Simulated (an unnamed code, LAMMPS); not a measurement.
# Settings and their price: glassy 45P2O5-55ZnO (mol %) (85 atoms)

Density of this cell: 3.06 g/cm³. The cell holds 85 atoms: 18 P, 11 Zn and 56 O. Its edges and angles: a = 10.560 Å, b = 10.560 Å, c = 10.560 Å, α = 90.0°, β = 90.0°, γ = 90.0°. 85 atoms (18 P, 11 Zn, 56 O) placed at random at 3.06 g/cm³, melted at 4000 K for 10 ps at fixed volume with the Morse and Coulomb pair potential with partial charges (Pedone, Malavasi, Menziani, Cormack and Segre, J. Phys. Chem. B 110, 11780 (2006)). Quenched from 4000 K to 300 K at 500 K/ps and fixed volume, held 10 ps at zero pressure, then minimised at fixed cell.

Geometry: as built.

Reference run: Kohn-Sham DFT, PBE, PAW (set soft_2), plane waves (unnamed code), cutoff 420 eV, Γ point, gaussian smearing of 0.05 eV.

| Property | Result |
| --- | --- |
| r.m.s. force component | 1.158 eV/Å |
| pressure | 2.66 GPa |
| gap (highest filled to lowest empty level) | 1.553 eV |
| SCF cycles | 11 |
| time | 4.8 s on 8 threads of AMD EPYC 9R45, shared host |

Q: Estimate how much each variant changes the results, and its time and memory.
- support functions low
- functional RPBE
- cutoff 200 eV
- JTH PAW set (1380 eV)

Differences are against the plane-wave reference (Kohn-Sham DFT, PBE, PAW (set soft_2), plane waves), whose r.m.s. force component is 1.16 eV/Å. Energies are set beside the reference only for runs with its functional, potentials and electron count. The program adds a Pulay correction for the finite basis to its stress, so pressure follows the cutoff otherwise than in a code without one. Times are for 8 threads of AMD EPYC 9R45, shared host. The reference's time includes grids, which some other runs skip.

```
                  run  Δ force, r.m.s. (meV/Å)  share of r.m.s. force (%)  Δ energy (meV/atom)  Δ pressure (GPa)  Δ gap (eV)  cycles   time  host memory (GiB)
            reference                        -                          -                    -                 -           -      11  4.8 s                1.6
support functions low                     1.38                      0.119                -5.88            0.0083       0.001      15   48 s                2.8
      functional RPBE                     63.4                       5.47                    -              3.31      0.0458      11  3.9 s                1.6
        cutoff 200 eV                      645                       55.7                 5531             0.474      -0.295      11  2.1 s               0.79
JTH PAW set (1380 eV)                     65.6                       5.66                    -             0.222     -0.0299      14   64 s                9.2
```

Among the changes of functional, dispersion, potentials or spin set against this reference, JTH PAW set (1380 eV) moves the forces most, by 66 meV/Å r.m.s. (5.7 %). Among numerical settings the force difference runs from 1.4 meV/Å (support functions low) to 645 meV/Å (cutoff 200 eV). At 85 atoms the run with support functions low takes roughly 10.0 times the time of plane waves (whose run also made extra analyses, so the like-for-like ratio is larger), in 15 SCF cycles against 11. Differences between support functions and plane waves include what basis error the plane-wave run still has. 

[Logs are printed without paths, hosts, clocks, repeated set-up lines and the standing remarks that a program may print on its own settings, such as how far it seeks lower states.]

[Hosts, paths, dates, database ids (printed as entryN), source tags and the programs' standing remarks are cut or masked in the printed files.]
